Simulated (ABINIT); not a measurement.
# CsI (Pm-3m): G0W0 in ABINIT against the plane-wave cutoff

Aim: move the plane-wave cutoff of a G0W0 run on CsI (Pm-3m) over a wide range.

Program: ABINIT 10.8.3. Level of theory: PBE and many-body steps on it, plane waves. Results are calculated unless marked as measured.

**1. The starting structure**

It takes space group Pm-3m (No. 221, cubic). Conventional cell: a = 4.567 Å, b = 4.567 Å, c = 4.567 Å, α = 90.00°, β = 90.00°, γ = 90.00°. Cs has 8 I at 3.95 Å nearest. Nearest to I lie 8 Cs at 3.95 Å. Farther neighbours and most contacts between anions are not listed.

Coordinates:

```cif
data_structure
_symmetry_space_group_name_H-M 'Pm-3m'
_symmetry_Int_Tables_number 221
_cell_length_a 4.5667
_cell_length_b 4.5667
_cell_length_c 4.5667
_cell_angle_alpha 90.000
_cell_angle_beta 90.000
_cell_angle_gamma 90.000
_cell_volume 95.24
loop_
_atom_site_label
_atom_site_type_symbol
_atom_site_symmetry_multiplicity
_atom_site_Wyckoff_symbol
_atom_site_fract_x
_atom_site_fract_y
_atom_site_fract_z
_atom_site_occupancy
Cs1 Cs 1 a 0.00000 0.00000 0.00000 1
I1 I 1 b 0.50000 0.50000 0.50000 1
```

The cell and positions come from the Crystallography Open Database and are kept as given unless a step says otherwise. Spin-orbit coupling is left out unless a step names it.

**2. Empty states on the mesh, 4×4×4 mesh, 489 bands**

This step: ABINIT 10.8.3; DFT, PBE, plane waves, norm-conserving pseudopotentials.

The sums over transitions need many empty states on a uniform mesh; this step solves for them.

Input file run.abi:

```
acell 3*1.0 Angstrom
rprim 
  4.566700000000 0.000000000000 0.000000000000
  0.000000000000 4.566700000000 0.000000000000
  0.000000000000 0.000000000000 4.566700000000
ntypat 2
znucl 55 53
natom 2
typat 1 2
xred 
  0.000000000000 0.000000000000 0.000000000000
  0.500000000000 0.500000000000 0.500000000000
pp_dirpath "pseudos"
pseudos "Cs.upf, I.upf"
ecut 31
ngkpt 4 4 4
nshiftk 1
shiftk 0 0 0
kptopt 1
chksymbreak 0
iscf -2
irdden 1
istwfk *1
nband 489
nbdbuf 44
tolwfr 1e-09
nstep 60
prtvol 0
indata_prefix "in"
outdata_prefix "out"
tmpdata_prefix "tmp"
```

Launch:

```bash
$ OMP_NUM_THREADS=1 mpirun -n 4 abinit run.abi > log
```

Numbers of over 12 decimals in the logs are rounded to 6 here.

Log:

```text
.Version 10.8.3 of ABINIT. v10.8.2 released Aug 2026.

 Symmetries : space group Pm -3 m (#221); Bravais cP (primitive cubic)
[... echo of the input left out ...]
== DATASET  1 ==================================================================
-   mpi_nproc: 4, omp_nthreads: 1 (-1 if OMP is not activated)

--- !DatasetInfo
iteration_state: {dtset: 1, }
dimensions: {natom: 2, nkpt: 10, mband: 489, nsppol: 1, nspinor: 1, nspden: 1, mpw: 5400, }
cutoff_energies: {ecut:  31.0, pawecutdg:  -1.0, }
[...]
6.07553    6.07587    6.07640    6.07993    6.08023    6.08152    6.08194    6.08316
   6.08618    6.09065    6.09223    6.09759    6.11748    6.12441    6.14536    6.15115
   6.15687
 prteigrs : prtvol=0 or 1, do not print more k-points.

== END DATASET(S) ==============================================================
================================================================================

 -outvars: echo values of variables after computation  --------
            nband         489
             nkpt          10
          spgroup         221
 [... the other variables as echoed above ...]

 Calculation completed.
```

Wall time 9.6 min (4 MPI ranks of Intel Xeon Platinum 8488C (Sapphire Rapids), shared host); peak memory 0.75 GiB.

This step gave:

```
gap                                                           : 3.883 eV
k of the valence top                                          : 0.5, 0.5, 0
k of the conduction bottom                                    : 0, 0, 0
least direct gap                                              : 3.969 eV
k points computed                                             : 10
lowest point of the top converged band, above the valence top : 148.7233 eV
```

On this mesh the gap is 3.883 eV.

The density comes from a self-consistent run that is not shown.

**3. Empty states on the mesh, 4×4×4 mesh, 126 bands**

run.abi, as its differences from that of step 2:

```diff
@@ -14,3 +14,3 @@
 pseudos "Cs.upf, I.upf"
-ecut 31
+ecut 19
 ngkpt 4 4 4
@@ -20,10 +20,10 @@
 chksymbreak 0
-iscf -2
 irdden 1
 istwfk *1
-nband 489
-nbdbuf 44
-tolwfr 1e-09
-nstep 60
+nband 126
 prtvol 0
+optdriver 6
+gwr_task "HDIAGO"
+paral_kgb 0
+occopt 1
 indata_prefix "in"
```

Log:

```text
[banner, memory and clock lines left out]
.Version 10.8.3 of ABINIT. v10.8.2 released Aug 2026.

 Symmetries : space group Pm -3 m (#221); Bravais cP (primitive cubic)
[... echo of the input left out ...]
== DATASET  1 ==================================================================
-   mpi_nproc: 4, omp_nthreads: 1 (-1 if OMP is not activated)

--- !DatasetInfo
iteration_state: {dtset: 1, }
dimensions: {natom: 2, nkpt: 10, mband: 126, nsppol: 1, nspinor: 1, nspden: 1, mpw: 2560, }
cutoff_energies: {ecut:  19.0, pawecutdg:  -1.0, }
[...]
Integrated=    1.6000E+01

 === KS gaps after direct diagonalization ===
 Indirect band gap semiconductor
 Fundamental gap:     3.883 (eV)
   VBM:     1.379 (eV) at k: [ 5.0000E-01,  5.0000E-01,  0.0000E+00]
   CBM:     5.262 (eV) at k: [ 0.0000E+00,  0.0000E+00,  0.0000E+00]
 Direct gap:         3.969 (eV) at k: [ 0.0000E+00,  0.0000E+00,  0.0000E+00]

== END DATASET(S) ==============================================================

 -outvars: echo values of variables after computation  --------
           etotal      0.0000000000E+00
            nband         126
             nkpt          10
          spgroup         221
 [... the other variables as echoed above ...]

 Calculation completed.
```

Run time: 27 s. Hardware: 4 MPI ranks; peak memory 1.6 GiB.

This step gave:

```yaml
gap: 3.883 eV
k_of_the_valence_top: 0.5, 0.5, 0
k_of_the_conduction_bottom: 0, 0, 0
least_direct_gap: 3.969 eV
k_points_computed: 10
lowest_point_of_the_top_converged_band_above_the_valence_top: 56.9748 eV
```

On this mesh the gap is 3.883 eV.

**4. Empty states on the mesh, 4×4×4 mesh, 126 bands**

run.abi, as its differences from that of step 3:

```diff
@@ -14,3 +14,3 @@
 pseudos "Cs.upf, I.upf"
-ecut 19
+ecut 25
 ngkpt 4 4 4
```

Log:

```text
[banner, memory and clock lines left out]
.Version 10.8.3 of ABINIT. v10.8.2 released Aug 2026.

 Symmetries : space group Pm -3 m (#221); Bravais cP (primitive cubic)
[... echo of the input left out ...]
== DATASET  1 ==================================================================
-   mpi_nproc: 4, omp_nthreads: 1 (-1 if OMP is not activated)

--- !DatasetInfo
iteration_state: {dtset: 1, }
dimensions: {natom: 2, nkpt: 10, mband: 126, nsppol: 1, nspinor: 1, nspden: 1, mpw: 3887, }
cutoff_energies: {ecut:  25.0, pawecutdg:  -1.0, }
[...]
Integrated=    1.6000E+01

 === KS gaps after direct diagonalization ===
 Indirect band gap semiconductor
 Fundamental gap:     3.883 (eV)
   VBM:     1.377 (eV) at k: [ 5.0000E-01,  5.0000E-01,  0.0000E+00]
   CBM:     5.260 (eV) at k: [ 0.0000E+00,  0.0000E+00,  0.0000E+00]
 Direct gap:         3.969 (eV) at k: [ 0.0000E+00,  0.0000E+00,  0.0000E+00]

== END DATASET(S) ==============================================================

 -outvars: echo values of variables after computation  --------
           etotal      0.0000000000E+00
            nband         126
             nkpt          10
          spgroup         221
 [... the other variables as echoed above ...]

 Calculation completed.
```

It took 91 s on 4 MPI ranks; peak memory 3.4 GiB; 6.1 min of CPU time.

This step gave:

- gap: 3.883 eV
- k of the valence top: 0.5, 0.5, 0
- k of the conduction bottom: 0, 0, 0
- least direct gap: 3.969 eV
- k points computed: 10
- lowest point of the top converged band, above the valence top: 56.4340 eV

On this mesh the gap is 3.883 eV.

**5. Empty states on the mesh, 4×4×4 mesh, 128 bands**

run.abi, as its differences from that of step 4:

```diff
@@ -14,3 +14,3 @@
 pseudos "Cs.upf, I.upf"
-ecut 25
+ecut 39
 ngkpt 4 4 4
@@ -20,10 +20,10 @@
 chksymbreak 0
+iscf -2
 irdden 1
 istwfk *1
-nband 126
+nband 128
+nbdbuf 10
+tolwfr 1e-09
+nstep 60
 prtvol 0
-optdriver 6
-gwr_task "HDIAGO"
-paral_kgb 0
-occopt 1
 indata_prefix "in"
```

Log:

```text
.Version 10.8.3 of ABINIT. v10.8.2 released Aug 2026.

 Symmetries : space group Pm -3 m (#221); Bravais cP (primitive cubic)
[... echo of the input left out ...]
== DATASET  1 ==================================================================
-   mpi_nproc: 4, omp_nthreads: 1 (-1 if OMP is not activated)

--- !DatasetInfo
iteration_state: {dtset: 1, }
dimensions: {natom: 2, nkpt: 10, mband: 128, nsppol: 1, nspinor: 1, nspden: 1, mpw: 7568, }
cutoff_energies: {ecut:  39.0, pawecutdg:  -1.0, }
[...]
2.21794    2.21794    2.21794    2.22332    2.22332    2.22332    2.23261    2.23261
   2.23261    2.28194    2.28194    2.28200    2.29268    2.29268    2.29314    2.30117
 prteigrs : prtvol=0 or 1, do not print more k-points.

== END DATASET(S) ==============================================================
================================================================================

 -outvars: echo values of variables after computation  --------
            nband         128
             nkpt          10
          spgroup         221
 [... the other variables as echoed above ...]

 Calculation completed.
```

Run time: 87 s. Hardware: 4 MPI ranks; peak memory 0.51 GiB; 5.8 min of CPU time.

This step gave:

```yaml
gap: 3.883 eV
k_of_the_valence_top: 0.5, 0.5, 0
k_of_the_conduction_bottom: 0, 0, 0
least_direct_gap: 3.969 eV
k_points_computed: 10
lowest_point_of_the_top_converged_band_above_the_valence_top: 56.3363 eV
```

On this mesh the gap is 3.883 eV.

**6. Screening, 4×4×4 mesh, 118 bands, screening to 130.6 eV**

The RPA dielectric matrix is built and inverted for each q.

This step: RPA screening on PBE, plane waves, norm-conserving pseudopotentials.

run.abi, as its differences from that of step 5:

```diff
@@ -14,3 +14,3 @@
 pseudos "Cs.upf, I.upf"
-ecut 39
+ecut 19
 ngkpt 4 4 4
@@ -20,10 +20,11 @@
 chksymbreak 0
-iscf -2
-irdden 1
 istwfk *1
-nband 128
-nbdbuf 10
-tolwfr 1e-09
-nstep 60
-prtvol 0
+occopt 1
+irdwfk 1
+optdriver 3
+nband 118
+ecuteps 4.8
+inclvkb 2
+awtr 1
+symchi 1
 indata_prefix "in"
```

Log:

```text
.Version 10.8.3 of ABINIT. v10.8.2 released Aug 2026.

 Symmetries : space group Pm -3 m (#221); Bravais cP (primitive cubic)
[... echo of the input left out ...]
== DATASET  1 ==================================================================
-   mpi_nproc: 4, omp_nthreads: 1 (-1 if OMP is not activated)

--- !DatasetInfo
iteration_state: {dtset: 1, }
dimensions: {natom: 2, nkpt: 10, mband: 118, nsppol: 1, nspinor: 1, nspden: 1, mpw: 2560, }
cutoff_energies: {ecut:  19.0, pawecutdg:  -1.0, }
electrons: {nelect:   1.60000000E+01, charge:   0.00000000E+00, occopt:   1.00000000E+00, tsmear:   1.00000000E-02, }

 SCREENING: Calculation of the susceptibility and dielectric matrices

 Based on a program developped by R.W. Godby, V. Olevano, G. Onida, and L. Reining.
 Incorporated in ABINIT by V. Olevano, G.-M. Rignanese, and M. Torrent.
.Using double precision arithmetic ; gwpc =  8

[... cell and pseudopotentials left out ...]
--------------------------------------------------------------------------------

 ==== K-mesh for the wavefunctions ====
 Number of points in the irreducible wedge :    10
[... list of points left out ...]
 Together with 48 symmetry operations and time-reversal symmetry
 yields    64 points in the full Brillouin Zone.

 ==== Q-mesh for the screening function ====
 Number of points in the irreducible wedge :    10
[... list of points left out ...]
 Together with 48 symmetry operations and time-reversal symmetry
 yields    64 points in the full Brillouin Zone.

 setmesh: FFT mesh size selected  =    25x   25x   25
          total number of points  =        15625

 vcoul_init : cutoff-mode = AUXILIARY_FUNCTION
 q-points for optical limit:   1
     1)      0.000010    0.000020    0.000030

- screening: taking advantage of time-reversal symmetry
- Maximum band index for partially occupied states nbvw = 8
- Remaining bands to be divided among processors   nbcw = 110
- Number of bands treated by each node ~27

 Number of electrons calculated from density =   16.0000; Expected =   16.0000
 average of density, n =  0.024895
 r_s =    2.1245
 omega_plasma =   15.2200 [eV]

 calculating chi0 at frequencies [eV] :
  1    0.000000E+00    0.000000E+00
  2    0.000000E+00    1.521996E+01

--------------------------------------------------------------------------------
  q-point number  1        q = ( 0.000000, 0.000000, 0.000000) [r.l.u.]
--------------------------------------------------------------------------------
[... chi0 elements left out ...]
 For q-point:  0.000010 0.000020 0.000030
  dielectric constant =   3.1230
  dielectric constant without local fields =   3.8022

  Average fulfillment of the sum rule on Im[epsilon] for q-point    1 :     89.51  [%]
[... wings left out ...]
  q-point number  2        q = ( 0.250000, 0.000000, 0.000000) [r.l.u.]
--------------------------------------------------------------------------------
[... chi0 elements left out ...]
  Average fulfillment of the sum rule on Im[epsilon] for q-point    2 :    102.45  [%]

 [... 8 further q-points ...]
```

Elapsed: 23 s, on 4 MPI ranks; peak memory 0.78 GiB; 92 s of CPU time.

This step gave:

- ε∞ with local fields, on this mesh, along the program's q direction: 3.123
- the same without local fields: 3.802
- plasma frequency: 15.22 eV
- plane waves in the screening matrix: 341

Local fields lower ε∞ by 18 %.

**7. 19 Ha**

This step: G0W0 on PBE, plane waves, norm-conserving pseudopotentials.

run.abi, as its differences from that of step 6:

```diff
@@ -23,8 +23,17 @@
 irdwfk 1
-optdriver 3
+optdriver 4
 nband 118
+gwcalctyp 0
+ecutsigx 19
+symsigma 1
+nkptgw 2
+kptgw 
+  0.5000000000 0.5000000000 0.0000000000
+  0.0000000000 0.0000000000 0.0000000000
+bdgw 
+  6 10
+  6 11
 ecuteps 4.8
-inclvkb 2
-awtr 1
-symchi 1
+irdscr 1
+ppmodel 1
 indata_prefix "in"
```

Log:

```text
.Version 10.8.3 of ABINIT. v10.8.2 released Aug 2026.

 Symmetries : space group Pm -3 m (#221); Bravais cP (primitive cubic)
[... echo of the input left out ...]
== DATASET  1 ==================================================================
-   mpi_nproc: 4, omp_nthreads: 1 (-1 if OMP is not activated)

--- !DatasetInfo
iteration_state: {dtset: 1, }
dimensions: {natom: 2, nkpt: 10, mband: 118, nsppol: 1, nspinor: 1, nspden: 1, mpw: 2560, }
cutoff_energies: {ecut:  19.0, pawecutdg:  -1.0, }
electrons: {nelect:   1.60000000E+01, charge:   0.00000000E+00, occopt:   1.00000000E+00, tsmear:   1.00000000E-02, }

 SIGMA: Calculation of the GW corrections

 Based on a program developped by R.W. Godby, V. Olevano, G. Onida, and L. Reining.
 Incorporated in ABINIT by V. Olevano, G.-M. Rignanese, and M. Torrent.
.Using double precision arithmetic ; gwpc =  8

[... cell and pseudopotentials left out ...]
--------------------------------------------------------------------------------

 ==== K-mesh for the wavefunctions ====
 Number of points in the irreducible wedge :    10
[... list of points left out ...]
 Together with 48 symmetry operations and time-reversal symmetry
 yields    64 points in the full Brillouin Zone.

 ==== Q-mesh for screening function ====
 Number of points in the irreducible wedge :    10
[... list of points left out ...]
 Together with 48 symmetry operations and time-reversal symmetry
 yields    64 points in the full Brillouin Zone.

 vcoul_init : cutoff-mode = AUXILIARY_FUNCTION
 q-points for optical limit:   1
     1)      0.000010    0.000020    0.000030
 setmesh: FFT mesh size selected  =    36x   36x   36
          total number of points  =        46656

 Number of electrons calculated from density =   16.0000; Expected =   16.0000
 average of density, n =  0.024895
 r_s =    2.1245
 omega_plasma =   15.2200 [eV]

 === KS Band Gaps ===
  >>>> For spin  1
   Minimum direct gap =   3.9694 [eV], located at k-point      :   0.0000  0.0000  0.0000
   Fundamental gap    =   3.8831 [eV], Top of valence bands at :   0.5000  0.5000  0.0000
                                       Bottom of conduction at :   0.0000  0.0000  0.0000
 SIGMA fundamental parameters:
 PLASMON POLE MODEL  1
 number of plane-waves for SigmaX                 2517
 number of plane-waves for SigmaC and W            341
 number of plane-waves for wavefunctions          2517
 number of bands                                   118
 number of independent spin polarizations            1
 number of spinorial components                      1
 number of k-points in IBZ                          10
 number of q-points in IBZ                          10
 number of symmetry operations                      48
 number of k-points in BZ                           64
 number of q-points in BZ                           64
 number of frequencies for dSigma/dE                 9
 frequency step for dSigma/dE [eV]                0.25
 number of omega for Sigma on real axis              0
 max omega for Sigma on real axis  [eV]           0.00
 zcut for avoiding poles [eV]                     0.10

 EPSILON^-1 parameters (SCR file):
 dimension of the eps^-1 matrix on file            341
 dimension of the eps^-1 matrix used               341
 number of plane-waves for wavefunctions          2517
 number of bands                                   118
 number of q-points in IBZ                          10
 number of frequencies                               2
 number of real frequencies                          1
 number of imag frequencies                          1

 matrix elements of self-energy operator (all in [eV])

 Perturbative Calculation

--- !SelfEnergy_ee
iteration_state: {dtset: 1, }
kpoint     : [   0.500,    0.500,    0.000, ]
spin       : 1
KS_gap     :    4.253
QP_gap     :    5.999
Delta_QP_KS:    1.745
data: !SigmaeeData |
     Band     E0 <VxcDFT>   SigX SigC(E0)      Z dSigC/dE  Sig(E)    E-E0       E
        6   0.522 -10.692 -14.015   1.660   0.798  -0.254 -12.019  -1.327  -0.805
        7   0.522 -10.692 -14.015   1.660   0.798  -0.254 -12.019  -1.327  -0.805
        8   1.379 -11.174 -14.175   1.506   0.802  -0.247 -12.373  -1.199   0.180
        9   5.632  -6.875  -3.183  -3.043   0.842  -0.188  -6.329   0.546   6.178
       10   6.312  -7.495  -3.618  -3.059   0.840  -0.191  -6.808   0.687   6.999

--- !SelfEnergy_ee
iteration_state: {dtset: 1, }
kpoint     : [   0.000,    0.000,    0.000, ]
spin       : 1
KS_gap     :    3.969
QP_gap     :    5.698
Delta_QP_KS:    1.728
data: !SigmaeeData |
     Band     E0 <VxcDFT>   SigX SigC(E0)      Z dSigC/dE  Sig(E)    E-E0       E
        6   1.292 -11.161 -14.184   1.513   0.802  -0.247 -12.372  -1.211   0.081
        7   1.292 -11.161 -14.184   1.513   0.802  -0.247 -12.372  -1.211   0.081
        8   1.292 -11.161 -14.184   1.513   0.802  -0.247 -12.372  -1.211   0.081
        9   5.262  -6.869  -3.169  -3.088   0.845  -0.184  -6.351   0.517   5.779
       10   5.571  -6.929  -3.251  -2.996   0.841  -0.189  -6.356   0.573   6.144
       11   5.571  -6.929  -3.251  -2.996   0.841  -0.189  -6.356   0.573   6.144

== END DATASET(S) ==============================================================
================================================================================

 -outvars: echo values of variables after computation  --------
           etotal      0.0000000000E+00
            nband         118
             nkpt          10
          spgroup         221
 [... the other variables as echoed above ...]

 Calculation completed.
```

The job ended after 22 s (4 MPI ranks; peak memory 0.97 GiB).

This step gave:

```
G0W0 gap on the points computed              : 5.599 eV
starting gap on the mesh                     : 3.883 eV
k of the valence top                         : 0.5, 0.5, 0
k of the conduction bottom                   : 0, 0, 0
Z at the valence top                         : 0.802
Z at the conduction bottom                   : 0.845
least direct G0W0 gap on the computed points : 5.698 eV
```

(Continued in part 2 of 2.)

[Paths, hosts, dates, memory and timing lines, banners, echoed tables and standing remarks are left out of the program output.]

[Logs are printed without paths, hosts, clocks, repeated set-up lines and the standing remarks that a program may print on its own settings, such as how far it seeks lower states.]

[Runs of the session that timed out or met a known fault of the program may be left out.]

[Hosts, paths, dates, database ids (printed as entryN), source tags and the programs' standing remarks are cut or masked in the printed files.]

[G0W0 gaps are taken among the corrected bands and points alone; a level outside them can change the order at an edge.]

[Where the unnamed code stands beside ABINIT at settings called matched, ABINIT's density can come from a denser mesh and the files from another edition; pairs whose starting gaps differed by over 0.03 eV were left out, so agreement reads better than it is.]
